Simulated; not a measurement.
In doubt: masses and optical values from hybrid runs of this build are listed as unsure (in some of the runs), which bears on the screening that GW takes from such a start.

Two G0W0 runs on CsPbBr3 (Pm-3m).

```
Cs Pb Br
1.0
     5.87000    0.00000    0.00000
     0.00000    5.87000    0.00000
     0.00000    0.00000    5.87000
Cs Pb Br
1 1 3
Direct
  0.00000 0.00000 0.00000
  0.50000 0.50000 0.50000
  0.00000 0.50000 0.50000
  0.50000 0.00000 0.50000
  0.50000 0.50000 0.00000
```

The cell and positions come from the Crystallography Open Database and are kept as given unless a step says otherwise. Spin-orbit coupling is left out unless a run names it.

The first (start Hartree-Fock, 2×2×2 mesh, 459 empty bands, screening to 100 eV, PAW set soft_1 files; 1 × NVIDIA H100 80GB HBM3 (shared by 6 runs) with 2 threads of AMD EPYC 7R13 (Zen 3), shared host) gave, on its mesh: starting gap 7.58 eV, G0W0 gap 4.65 eV, RPA ε∞ (mean) 2.44, 34 s.

The second changes start from Hartree-Fock to PBE and frequency model from contour deformation to plasmon pole. What does it give?

It gave: starting gap 1.47 eV, G0W0 gap 2.33 eV, RPA ε∞ (mean) 11.79, 15 s. The G0W0 gap moves by −2.31 eV, −6.11 eV from the start and +3.80 eV from the correction. Σc changes by +0.99 eV at the valence top and −1.13 eV at the conduction bottom, and Σx − Vxc between them by +5.92 eV.

Limits: not at the basis limit; no spin-orbit coupling; coarse k mesh.

[Paths, hosts, dates, memory and timing lines, banners, echoed tables and standing remarks are left out of the program output.]

[Logs are printed without paths, hosts, clocks, repeated set-up lines and the standing remarks that a program may print on its own settings, such as how far it seeks lower states.]

[Runs of the session that timed out or met a known fault of the program may be left out.]

[Cells called generated may have been cut or substituted from an entry of the Crystallography Open Database or the Materials Project.]

[Hosts, paths, dates, database ids (printed as entryN), source tags and the programs' standing remarks are cut or masked in the printed files.]
